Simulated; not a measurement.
# ZrCl (model structure): what the settings do to the optical spectrum, part 2 of 2

Aim: to see which settings the spectrum of ZrCl (model structure) depends on, and what each costs. The structure is a model built here, which may or may not match a known phase.

DFT, PBE, plane-wave PAW, default files, scalar-relativistic, independent-particle optical response without local fields.

So far. Step 4 (Open boundary along the normal): The strongest peak stays at 7.97 eV, at 1.9 times the base run's time. Step 5 (Biaxial strain, x -2.0 %, y -2.0 %): The strongest peak goes from 7.97 to 8.20 eV, at about the same cost.

## Step 6: One more variant

In this try the input is made faulty on purpose, to show what that does.

File input.yaml:

```yaml
crystal:
  lattice:
    - [3.3513234838, 5.9e-09, 0.0]
    - [-1.675661747, 2.9023312703, 0.0]
    - [0.0, 0.0, 21.12]
  atoms:
    - { symbol: Zr, position: [0.0, 0.0, 0.5595733213] }
    - { symbol: Zr, position: [0.3333333333, 0.6666666667, 0.4404266787] }
    - { symbol: Cl, position: [0.0, 0.0, 0.3552220113] }
    - { symbol: Cl, position: [0.3333333333, 0.6666666667, 0.6447779887] }
kpoints:
  mp_grid: { grid: [12, 12, 1] }
scf:
  occupations: { method: fermi_dirac, width: 0.05 }
  max_iter: 60
hamiltonian:
  xc: pbe
  pseudopotentials: { kind: paw }
output:
  optics:
    e_range: [0, 10]
    de: 0.05
    sigma: 0.1
    drude_damping: 0.03
    nscf_kmesh: { grid: [1, 1, 1] }
    bands: { spectra_wanted_up_to: 10 }
    kdotp_interpolation: "off"
```

Command:

```
dft run input.yaml --threads 4 --pin off --max-ram 8192MiB --backend cpu --events-out ev --progress --plain --runs-dir out
```

Numbers of over 12 decimals in the logs are rounded to 6 here.

The program printed:

```text
[...]
Crystal: 4 atoms, lattice volume = 205.427 Å³
Basis set: ecut = 420 eV, 4043 PW (Γ)
Bands: 23, of which v1, the nominal top of the filled ones, is band 19 counted from 1 (18 counted from 0)
Symmetry: 12 space group operations
[...]
k-points: 19 of 144
[...]
SCF iter   1: F=—  HF=-10531.663562 eV  |F-HF|=—  |Δ(HF+E_count)|=         —  Δρ=2.47e-3  dr2=3.15e-2  ethr=1.77e-3  ⟨swp⟩=6.1  Hψ=2181  notcnv=0
[...]
SCF iter  10: F=-10531.666442 eV  HF=-10531.666442 eV  |F-HF|=1.46e-11  |Δ(HF+E_count)|=  4.18e-11  Δρ=5.87e-8  dr2=9.36e-12  ethr=1.00e-12  ⟨swp⟩=2.6  Hψ=1653  notcnv=0
SCF 1 converged in 10 iterations: F = -10531.666442 eV  dr2 = 9.36e-12
[...]
NSCF: frozen V_eff on 1 k-points
WARN: output.optics: on 2 of the rows wanted, those up to 10.000 eV, the interband eps1 + i eps2 is not bounded in the bands left out, and is left empty along some axis. In full: what the bands over the 56 summed would add to the interband eps1 and eps2 is held between a lower and an upper bound (11 Lanczos steps). eps1_interband and eps2_interband are given on every row as the summed bands alone make them. Along an axis, on a row where the two bounds hold the interband eps1 + i eps2 to 0.5 % of its modulus, its cells (eps1_interband_completed, eps2_interband_completed) are given (a cell that is left empty reads nan in the table and null in the record). [rest of the remark cut]
SCF converged after 10 iterations
Free energy (F): -10531.666442 eV
[...]
Internal energy: -10531.645356 eV  (E = F + TS)
E sigma→0 (E₀):  -10531.655899 eV
Entropy (-TS):   -0.021087 eV (-5.272 meV/atom)
Fermi energy:    1.901837 eV
[...]
--- Band table (eV; the first three rows and the last of 19) ---
  k-point 0: bands = [... 15 lower, -1.8262, -0.4953, 0.3767, 2.5440, 2.6736, 2.6736, 2.9366, 2.9366]
  k-point 1: bands = [... 15 lower, -1.8715, -0.3911, 0.4616, 2.3868, 2.4753, 2.7202, 3.0164, 3.0863]
  k-point 2: bands = [... 15 lower, -1.9967, -0.2543, 0.6762, 2.0044, 2.0667, 2.9036, 3.2630, 3.4891]
  k-point 18: bands = [... 15 lower, -3.2530, 0.5590, 1.1956, 1.1956, 2.8008, 2.9176, 5.1928, 5.2731]
```

The job ended after 2.2 s (4 threads of AMD EPYC 9R14 (Zen 4), shared host; peak memory 0.57 GiB).

Reading the cycles: dr2 is the Hartree energy of the density residual (eV), the measure of convergence; HF is the Harris–Foulkes estimate of the energy, which meets the free energy F at convergence.

The run finished. A setting was moved off its sound value on purpose, so it serves as a test and not as the result.

The fault put into the input: one k-point with the interpolation off (output.optics.kdotp_interpolation = "off" and output.optics.nscf_kmesh.grid = [1, 1, 1]).

The cure is to go back to the base run's input.

## Step 7: Sum at the mesh points, 21×21×1

How good is the plain sum over mesh points?

Changes to input.yaml since step 6:

```diff
@@ -14,3 +14,2 @@
   occupations: { method: fermi_dirac, width: 0.05 }
-  max_iter: 60
 hamiltonian:
@@ -24,4 +23,4 @@
     drude_damping: 0.03
-    nscf_kmesh: { grid: [1, 1, 1] }
+    nscf_kmesh: { grid: [21, 21, 1] }
+    kdotp_interpolation: "off"
     bands: { spectra_wanted_up_to: 10 }
-    kdotp_interpolation: "off"
```

The program printed:

```text
[...]
Crystal: 4 atoms, lattice volume = 205.427 Å³
Basis set: ecut = 420 eV, 4043 PW (Γ)
Bands: 23, of which v1, the nominal top of the filled ones, is band 19 counted from 1 (18 counted from 0)
[...]
k-points: 19 of 144
[...]
SCF 1 converged in 10 iterations: F = -10531.666442 eV  dr2 = 9.36e-12
[...]
SCF converged after 10 iterations
Free energy (F): -10531.666442 eV
[...]
Fermi energy:    1.901837 eV
[...]
(head of the table of spectra)
# intraband_term = drude
# n_periodic_directions = 2
[...]
# eps1_interband_at_0_completed(xx yy zz) = 30.828380 30.828380 7.005483
# k_sum = mesh_points (output.optics.kdotp_interpolation: off)
# f_sum_interband_n_eff(xx yy zz) = 29.018828 29.018828 29.798701
# f_sum_interband_n_eff_momentum_only(xx yy zz) = 31.250474 31.250474 32.128822
# fermi_ev = 1.896845
# fermi_mp_grid = 21 21 1
# fermi_mp_shift = 0 0 0
# occupation_method = fermi_dirac
# smearing_width_ev = 5e-2
# intraband_participation_number = 95.379844 of 441 mesh points
# intraband_mesh_spread = 0.537929
# drude_damping_ev = 3e-2
[...]
# drude_plasma_energy_ev(xx yy zz) = 1.773925 1.773925 0.000000
# intraband_mesh_error_estimate(xx yy zz lowest highest) = -0.024517 -0.024517 none -0.024517 -0.024517
# f_sum_intraband_n_eff(xx yy zz) = 0.468828 0.468828 0.000000
# f_sum_n_eff(xx yy zz) = 29.487656 29.487656 29.798701 of n_electrons = 38.000000
```

The job ended after 11 s (4 threads; peak memory 0.98 GiB).

Read-outs, printed or worked out from the files:

```
bands summed           : 56
spectra valid up to    : 15.55 eV
electrons in the f-sum : 29.49
```

The sum runs over mesh points 0.10 Å⁻¹ apart with no interpolation, so peaks are partly noise of the mesh, and the Drude plasma energy, a sum over the Fermi surface, isn't converged.

The absorbance of the free sheet has structure finer than the step of the table below, so its rows give means over 0.5 eV, whole bins alone (the curve runs from 0.3 to 10 eV). Peaks (eV: height): base run 1.10: 12.6, 1.85: 16.9, 4.20: 16.9, 5.60: 13.5, 7.50: 16.1, 7.95: 17.3, 8.70: 16.5; sum at the mesh points, 21×21×1 1.10: 13.9, 1.85: 16.8, 4.20: 16.9, 5.60: 13.9, 8.00: 17.0, 8.75: 16.7, 9.85: 12.8.

The runs together. Table of absorbance of the free sheet by photon energy; means over each step:

```
photon energy (eV)  base run (%)  sum at the mesh points, 21×21×1 (%)
               1.0          9.52                                 9.47
               1.5          10.3                                 10.4
               2.0          12.3                                 12.3
               2.5          6.32                                 6.37
               3.0          6.29                                 6.40
               3.5          5.20                                 5.20
               4.0          12.9                                 12.7
               4.5          12.8                                 12.8
               5.0          11.1                                 11.1
               5.5          12.4                                 12.4
               6.0          5.51                                 5.55
               6.5          5.19                                 5.18
               7.0          9.63                                 9.65
               7.5          14.8                                 14.8
               8.0          15.2                                 15.2
               8.5          14.4                                 14.3
               9.0          14.1                                 13.9
               9.5          10.3                                 10.1
```

## Step 8: Settings drawn wide

A run with unusual but legal settings.

Changes to input.yaml since step 7:

```diff
@@ -13,3 +13,3 @@
 scf:
-  occupations: { method: fermi_dirac, width: 0.05 }
+  occupations: { method: tetrahedron }
 hamiltonian:
@@ -17,2 +17,3 @@
   pseudopotentials: { kind: paw }
+  dispersion: d3bj
 output:
@@ -24,3 +25,2 @@
     nscf_kmesh: { grid: [21, 21, 1] }
-    kdotp_interpolation: "off"
     bands: { spectra_wanted_up_to: 10 }
```

The program printed:

```text
[...]
Crystal: 4 atoms, lattice volume = 205.427 Å³
Basis set: ecut = 420 eV, 4043 PW (Γ)
Bands: 23, of which v1, the nominal top of the filled ones, is band 19 counted from 1 (18 counted from 0)
[...]
k-points: 19 of 144
[...]
SCF 1 converged in 12 iterations: F = -10532.832225 eV  dr2 = 8.36e-13
[...]
SCF converged after 12 iterations
[...]
Free energy (F): -10532.832225 eV
[...]
Fermi energy:    1.919241 eV
[...]
(head of the table of spectra)
# intraband_term = absent (no smearing gave the fillings)
# f_sum_interband_n_eff(xx yy zz) = 28.388435 28.388435 29.281846
# f_sum_interband_n_eff_momentum_only(xx yy zz) = 30.413308 30.413308 31.443798
# n_electrons = 38.000000
# n_bands = 51
# n_bands_set_by = photon_energy
# valid_up_to_ev = 13.603253
# evaluated_top_ev = 66.500000
# all_electron_strengths = true
# band_completion = not_completed (unsmeared_fillings)
```

Run time: 5.3 s. Hardware: 4 threads; peak memory 0.65 GiB; 19 s of CPU time.

## Step 9: Results

- strongest absorbance peak: 7.97 eV
- peak absorbance: 17.3 %

In the base run the highest peak of the absorbance, the carriers’ rise at the lowest energies apart, is 17.3 % of normally incident light, at 7.97 eV (E ∥ x, up to 10 eV). The carriers' damping of 0.03 eV is typed, not computed; it shapes the response at the lowest energies. The run has no spin polarisation; magnetic order or correlation, untested here, could change the spectrum. In the base run the cell is 21.1 Å high, and the in-plane polarisability is (ε − 1) times that height over 4π; a run in another cell uses its own height. The Fermi-Dirac width of 0.05 eV acts as an electron temperature of 580 K in the carriers' term.

[Logs are printed without paths, hosts, clocks, repeated set-up lines and the standing remarks that a program may print on its own settings, such as how far it seeks lower states.]

[Hosts, paths, dates, database ids (printed as entryN), source tags and the programs' standing remarks are cut or masked in the printed files.]
